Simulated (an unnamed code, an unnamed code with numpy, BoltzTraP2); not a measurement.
## AlN: |S| of electrons against n = N_ionised, fitted and tested on a withheld row

System: AlN, 1 Al and 1 N in the cell, space group F-43m. Cell as run: a = 3.089, b = 3.089, c = 3.089 Å, angles 60.0, 60.0, 60.0°, 2 atoms. From the study “AlN: polar coupling, polarons and model mobilities”.

Method: DFT PBEsol, scalar-relativistic, plane waves, PAW (unnamed code). Settings shared by all rows: cutoff 420 eV. The relaxation-time mobilities include in-scattering, computed again from the inputs after a first pass without it. The continuum model cannot tell whether a carrier traps itself on a few atoms, as holes do in many halides and oxides. Two models stand side by side: the polaron model dresses the carrier and counts polar modes alone, while the relaxation-time model keeps the bare mass and adds acoustic and impurity scattering, so their mobilities need not agree. Hellwarth's formula also reads low where kT is well under the phonon energy, by about 3kT/2ħω. These are closed-form models on parabolic, isotropic bands, good for trends.

Parabolic valleys; elastic rates added, polar scattering with in-scattering (Rode's ladder).

Computed values, one withheld:

```tsv
n = N_ionised (cm⁻³)	|S| of electrons (μV/K)
1.000e15	1030
1.000e16	838
1.000e17	?
1.000e18	469
1.000e19	263
1.000e20	88
```

**Question.** Choose a law, fit it, and give the withheld |S| of electrons (n = N_ionised = 1.000e17 cm⁻³).

**Law.** For a non-degenerate semiconductor the Seebeck coefficient moves by (k/e) ln 10 = 198 μV/K for each decade of carriers, a straight line in log10 n. Only rows with |S| over 200 μV/K (a picked bound, near the onset of degeneracy) and past any maximum of |S| are used. In symbols, S = c0 + c1 log10 n, with |S| of electrons in μV/K.

**Fit.** Least squares on 4 rows: the means are 17 for log10 n and 650 for the value; the sums about the means are Sxx = 10 and Sxy = -1903. So c1 = Sxy/Sxx = -190.3 and c0 = 650 − c1 × 17 = 3885.1.

```tsv
n = N_ionised (cm⁻³)	log10 n	computed	fit	computed − fit
1.000e15	15	1030	1030.6	-0.6
1.000e16	16	838	840.3	-2.3
1.000e18	18	469	459.7	9.3
1.000e19	19	263	269.4	-6.4
```

The slope is -190 μV/K a decade, 96 % of the non-degenerate 198.

**Prediction.** At n = N_ionised = 1.000e17 cm⁻³, log10 n = 17, so the law predicts 650.0 μV/K. The computed value is 654 μV/K, 4.0 above the prediction (0.6 % of it). The row lies between fitted rows, so this is an interpolation. The miss is smaller than the rms residual of the fit, 5.8.

Wall times in the study that this comes from, which may hold more runs than are used here (PBEsol, AlN, 2 atoms), all on 4 threads of Arm Neoverse V1, shared host:

| program | run | k-mesh | cutoff | dense mesh | runs | wall time |
| --- | --- | --- | --- | --- | --- | --- |
| unnamed code | SCF | 8×8×8 | 420 eV | – | 3 | 0.37 to 0.87 s each |
| unnamed code | SCF | 10×10×10 | 420 eV | – | 1 | 0.55 s |
| unnamed code | SCF, dense-mesh levels and bands, from a saved state | 10×10×10 | 420 eV | 24×24×24 | 1 | 2.3 s |
| unnamed code | SCF and states at listed k-points, from a saved state | 10×10×10 | 420 eV | – | 1 | 1.2 s |
| BoltzTraP2 | BoltzTraP2 interpolation and integration | – | – | 24×24×24 | 1 | 13 s |
| unnamed code | SCF and states at listed k-points | 8×8×8 | 420 eV | – | 4 | 0.55 to 0.76 s each |
| unnamed code | relaxation of atoms and states at listed k-points | 8×8×8 | 420 eV | – | 2 | 2.3 to 2.4 s each |
| unnamed code | DFPT phonons | 10×10×10 | 420 eV | – | 1 | 7.5 s |

[Launcher and loader lines and one remark on files are left out of these logs.]

[Logs are printed without paths, hosts, clocks, repeated set-up lines and the standing remarks that a program may print on its own settings, such as how far it seeks lower states.]

[Hosts, paths, dates, database ids (printed as entryN), source tags and the programs' standing remarks are cut or masked in the printed files.]
